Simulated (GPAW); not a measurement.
# Dielectric function and optical constants of CdO (Monteponite)

Aim: the dielectric function of CdO (Monteponite), and the optical constants that follow from it.

Main program and level: GPAW 26.7.0; DFT, LDA, plane-wave PAW (GPAW data sets), scalar-relativistic, RPA, optical limit.

Most raw output is cut from this account.

### Step 1. Set-up

Symmetry: Fm-3m, No. 225, cubic system. The conventional cell has a = 4.699 Å, b = 4.699 Å, c = 4.699 Å, α = 90.00°, β = 90.00°, γ = 90.00°. Cd has 6 O at 2.35 Å nearest. Nearest to O lie 6 Cd at 2.35 Å. Farther neighbours and most contacts between anions are not listed.

### Step 2. Ground state

The self-consistent density comes first; it also tells whether there is a gap, which decides the occupations and the need for a Drude term.

This step: DFT, LDA, plane-wave PAW (GPAW data sets), scalar-relativistic, ground state (GPAW 26.7.0).

gs.py

```python
from ase import Atoms
from ase.dft.bandgap import bandgap
from gpaw import GPAW, PW, FermiDirac

atoms = Atoms(['Cd', 'O'],
              cell=[[0.000000000000, 2.349500000000, 2.349500000000],
                    [2.349500000000, 0.000000000000, 2.349500000000],
                    [2.349500000000, 2.349500000000, 0.000000000000]],
              scaled_positions=[[0.000000000000, 0.000000000000, 0.000000000000],
                                [0.500000000000, 0.500000000000, 0.500000000000]],
              pbc=[True, True, True])
atoms.calc = GPAW(mode=PW(500), xc='LDA', kpts={'size': (8, 8, 8), 'gamma': True},
                  occupations=FermiDirac(0.05), maxiter=150, txt='gs.txt')
print('energy (eV)', atoms.get_potential_energy())
print('Fermi level (eV)', atoms.calc.get_fermi_level())
print('valence electrons', atoms.calc.get_number_of_electrons())
print('gap (eV)', bandgap(atoms.calc, output=None)[0])
print('direct gap (eV)', bandgap(atoms.calc, direct=True, output=None)[0])
atoms.calc.write('gs.gpw')
```

Command:

```
OMP_NUM_THREADS=1 python gs.py
```

Run time: 7.2 s. Hardware: 1 thread of Arm Neoverse V1, shared host; peak memory 0.13 GiB.

Numbers from this step:

* energy: -9.346 eV
* Fermi energy: 6.180 eV
* electrons: 18

There are states at the Fermi level within the smearing, so the occupations stay smeared and the carriers get a Drude term.

### Step 3. Bands for the response

The response needs many more empty bands than the density does.

This step: DFT, LDA, plane-wave PAW (GPAW data sets), scalar-relativistic, bands at fixed density (GPAW 26.7.0).

nscf.py

```python
from ase.dft.bandgap import bandgap
from gpaw import GPAW, FermiDirac

calc = GPAW('gs.gpw').fixed_density(kpts={'size': (24, 24, 24), 'gamma': True}, nbands=31, convergence={'bands': 25},
                                    occupations=FermiDirac(0.05), txt='nscf.txt')
print('gap (eV)', bandgap(calc, output=None)[0])
print('direct gap (eV)', bandgap(calc, direct=True, output=None)[0])
print('top band over the Fermi level (eV)', min(calc.get_eigenvalues(kpt=k)[24] for k in range(len(calc.get_ibz_k_points()))) - calc.get_fermi_level())
calc.write('full.gpw', mode='all')
```

Command:

```
OMP_NUM_THREADS=1 python nscf.py
```

It took 2.9 min on 1 thread; peak memory 0.34 GiB.

### Step 4. Dielectric function, RPA

Transitions between filled and empty bands, summed over the zone, give the optical response, so mesh, band count and broadening shape it.

The induced potential is part of this response.

This step: DFT, LDA, plane-wave PAW (GPAW data sets), scalar-relativistic, RPA, optical limit (GPAW 26.7.0).

df.py

```python
from gpaw.response.df import DielectricFunction

df = DielectricFunction('full.gpw', frequencies={'type': 'nonlinear', 'domega0': 0.03, 'omega2': 8},
                        ecut=50,
                        eta=0.15,
                        nbands=25,
                        rate=0.2,
                        txt='df.txt')
for direction in ['x']:
    df.get_dielectric_function(xc='RPA', direction=direction, filename=f'df_{direction}.csv')
```

Command:

```
OMP_NUM_THREADS=1 python df.py
```

Elapsed: 36 s, on 1 thread; peak memory 0.25 GiB.

This step gave:

```
main peak of the optical conductivity above 1 eV, first axis : 12.71 eV
```

Some rows of df_x.csv (energy; Re and Im without local fields; Re and Im with them):

```text
0.000000, 42.408211, -0.000000, 42.321127, -0.000000
0.555532, 3.531751, 2.709504, 3.446113, 2.710067
1.143969, 6.329410, 0.681351, 6.249308, 0.684322
1.768324, 7.159667, 2.122788, 7.082986, 2.144870
2.431988, 6.601253, 3.220350, 6.510492, 3.266604
3.138794, 5.859170, 3.734012, 5.734167, 3.796338
3.893091, 4.981097, 4.350164, 4.796036, 4.413034
4.699832, 3.315074, 4.283073, 3.063657, 4.298948
5.564682, 3.612644, 3.464577, 3.287852, 3.368936
6.494155, 1.530501, 5.065203, 1.507333, 4.921747
7.495775, 2.121632, 3.088757, 1.904671, 2.903238
8.578281, 1.097335, 3.713247, 1.143307, 3.616154
9.751884, 1.579671, 2.228081, 1.348413, 2.073063
11.028587, 2.100775, 3.030328, 1.994380, 2.573400
12.422601, 0.094446, 3.501038, 0.430822, 3.429595
13.950874, -0.488877, 1.884226, -0.490564, 1.870228
15.633783, -0.118791, 1.128398, -0.121523, 1.084969
17.496047, 0.334666, 0.957477, 0.340432, 0.835292
19.567954, 0.035750, 0.676570, 0.120882, 0.683664
```

The Im ε, E ∥ x has structure finer than the step of the table below, so its rows give means over 1 eV, whole bins alone (the curve runs from 0.619 to 19.9 eV). Peaks (eV: height): 4.2: 4.99, 6.3: 5.54, 8.3: 3.81, 11.6: 4.03.

The Im ε, E ∥ x by photon energy; means over each step:

| photon energy (eV) | Im ε, E ∥ x |
| --- | --- |
| 2 | 2.60 |
| 3 | 3.71 |
| 4 | 4.54 |
| 5 | 3.86 |
| 6 | 4.33 |
| 7 | 3.50 |
| 8 | 3.41 |
| 9 | 2.95 |
| 10 | 2.28 |
| 11 | 2.89 |
| 12 | 3.67 |
| 13 | 3.12 |
| 14 | 1.92 |
| 15 | 1.31 |
| 16 | 1.03 |
| 17 | 0.862 |
| 18 | 0.988 |
| 19 | 0.918 |

Table of Re ε, E ∥ x by photon energy:

```
photon energy (eV)  Re ε, E ∥ x
                 1         5.74
                 2         7.00
                 3         5.75
                 4         4.85
                 5         2.85
                 6         4.18
                 7         1.21
                 8         2.20
                 9        0.592
                10         1.67
                11         1.95
                12        0.661
                13       -0.728
                14       -0.465
                15       -0.412
                16      -0.0465
                17        0.170
                18        0.424
                19       0.0855
```

The Im ε, E ∥ x has structure finer than the step of the table below, so its rows give means over 1 eV, whole bins alone (the curve runs from 0.619 to 19.9 eV). Peaks (eV: height): without local fields 4.2: 4.94, 6.2: 5.88, 8.2: 4.06, 11.5: 4.60; with local fields 4.2: 4.99, 6.3: 5.54, 8.3: 3.81, 11.6: 4.03.

Im ε, E ∥ x against photon energy; means over each step:

```csv
photon energy (eV),without local fields,with local fields
2,2.57,2.60
3,3.65,3.71
4,4.49,4.54
5,3.87,3.86
6,4.56,4.33
7,3.61,3.50
8,3.65,3.41
9,3.00,2.95
10,2.52,2.28
11,3.38,2.89
12,3.90,3.67
13,3.04,3.12
14,1.92,1.92
15,1.34,1.31
16,1.10,1.03
17,0.960,0.862
18,1.14,0.988
19,0.929,0.918
```

Table of refractive index n and extinction k by photon energy:

| photon energy (eV) | n | k |
| --- | --- | --- |
| 1 | 2.40 | 0.157 |
| 2 | 2.70 | 0.530 |
| 3 | 2.51 | 0.746 |
| 4 | 2.39 | 0.932 |
| 5 | 1.95 | 0.966 |
| 6 | 2.24 | 0.923 |
| 7 | 1.53 | 1.06 |
| 8 | 1.77 | 0.962 |
| 9 | 1.36 | 1.12 |
| 10 | 1.48 | 0.731 |
| 11 | 1.61 | 0.796 |
| 12 | 1.48 | 1.23 |
| 13 | 1.11 | 1.40 |
| 14 | 0.856 | 1.09 |
| 15 | 0.683 | 0.937 |
| 16 | 0.703 | 0.735 |
| 17 | 0.720 | 0.591 |
| 18 | 0.880 | 0.591 |
| 19 | 0.716 | 0.653 |

Values under 1 per cm are given as 1. Absorption coefficient, E ∥ x against photon energy:

photon energy (eV), log10 absorption coefficient, E ∥ x (1/cm) and a bar from the least value:
```
      1.0        4.2 
      1.5        4.6 ######
      2.0        5.0 ############
      2.5        5.2 ###############
      3.0        5.4 #################
      3.5        5.5 ##################
      4.0        5.6 ####################
      4.5        5.7 ######################
      5.0        5.7 ######################
      5.5        5.7 #####################
      6.0        5.7 ######################
      6.5        5.9 #########################
      7.0        5.9 ########################
      7.5        5.8 ########################
      8.0        5.9 #########################
      8.5        6.0 ##########################
      9.0        6.0 ##########################
      9.5        5.9 #########################
     10.0        5.9 ########################
     10.5        6.0 ##########################
     11.0        5.9 #########################
     11.5        6.1 ############################
     12.0        6.2 #############################
     12.5        6.2 #############################
     13.0        6.3 ##############################
     13.5        6.2 ##############################
     14.0        6.2 #############################
     14.5        6.2 #############################
     15.0        6.2 ############################
     15.5        6.1 ############################
     16.0        6.1 ###########################
     16.5        6.1 ###########################
     17.0        6.0 ##########################
     17.5        6.0 ##########################
     18.0        6.0 ###########################
     18.5        6.1 ###########################
     19.0        6.1 ############################
     19.5        6.0 ###########################
```

Optical constants at common wavelengths, from n + ik = √ε:

| wavelength (nm) | n | k | R (%) | 1/α |
| --- | --- | --- | --- | --- |
| 1064 | 2.52 | 0.137 | 18.7 | 620 nm |
| 633 | 2.72 | 0.502 | 22.8 | 100 nm |
| 532 | 2.64 | 0.579 | 22.2 | 73 nm |
| 450 | 2.56 | 0.664 | 22.0 | 54 nm |
| 365 | 2.47 | 0.799 | 22.0 | 36 nm |
| 248 | 1.95 | 0.966 | 19.0 | 20 nm |
| 193 | 1.91 | 1.362 | 26.0 | 11 nm |

In reflection the computed colour is grey: x = 0.314, y = 0.329, luminous reflectivity 22 %.

### Step 5. Results

```
main peak of the optical conductivity above 1 eV, first axis : 12.7 eV
```

At this level (LDA, RPA) CdO is a metal; it reflects 22 % at 550 nm. In reflection the computed colour is grey: x = 0.314, y = 0.329, luminous reflectivity 22 %. The carriers' damping of 0.2 eV is typed, not computed; it shapes the response at the lowest energies. The sum runs over mesh points, so small or evenly spaced maxima can still be ripples of the mesh. In this version of GPAW the matrix elements of the optical limit are incomplete, which can lower ε − 1 by up to a tenth where first-row anions or d states rule, and shift it by more in d metals. GPAW's carrier term has the form −ωp²/(ω + i·rate)², which damps like twice the rate and fails at low energy, so the curves leave the lowest energies out.

[Machine, clock and banner lines and Python warnings are left out of the logs.]

[Logs are printed without paths, hosts, clocks, repeated set-up lines and the standing remarks that a program may print on its own settings, such as how far it seeks lower states.]

[Hosts, paths, dates, database ids (printed as entryN), source tags and the programs' standing remarks are cut or masked in the printed files.]
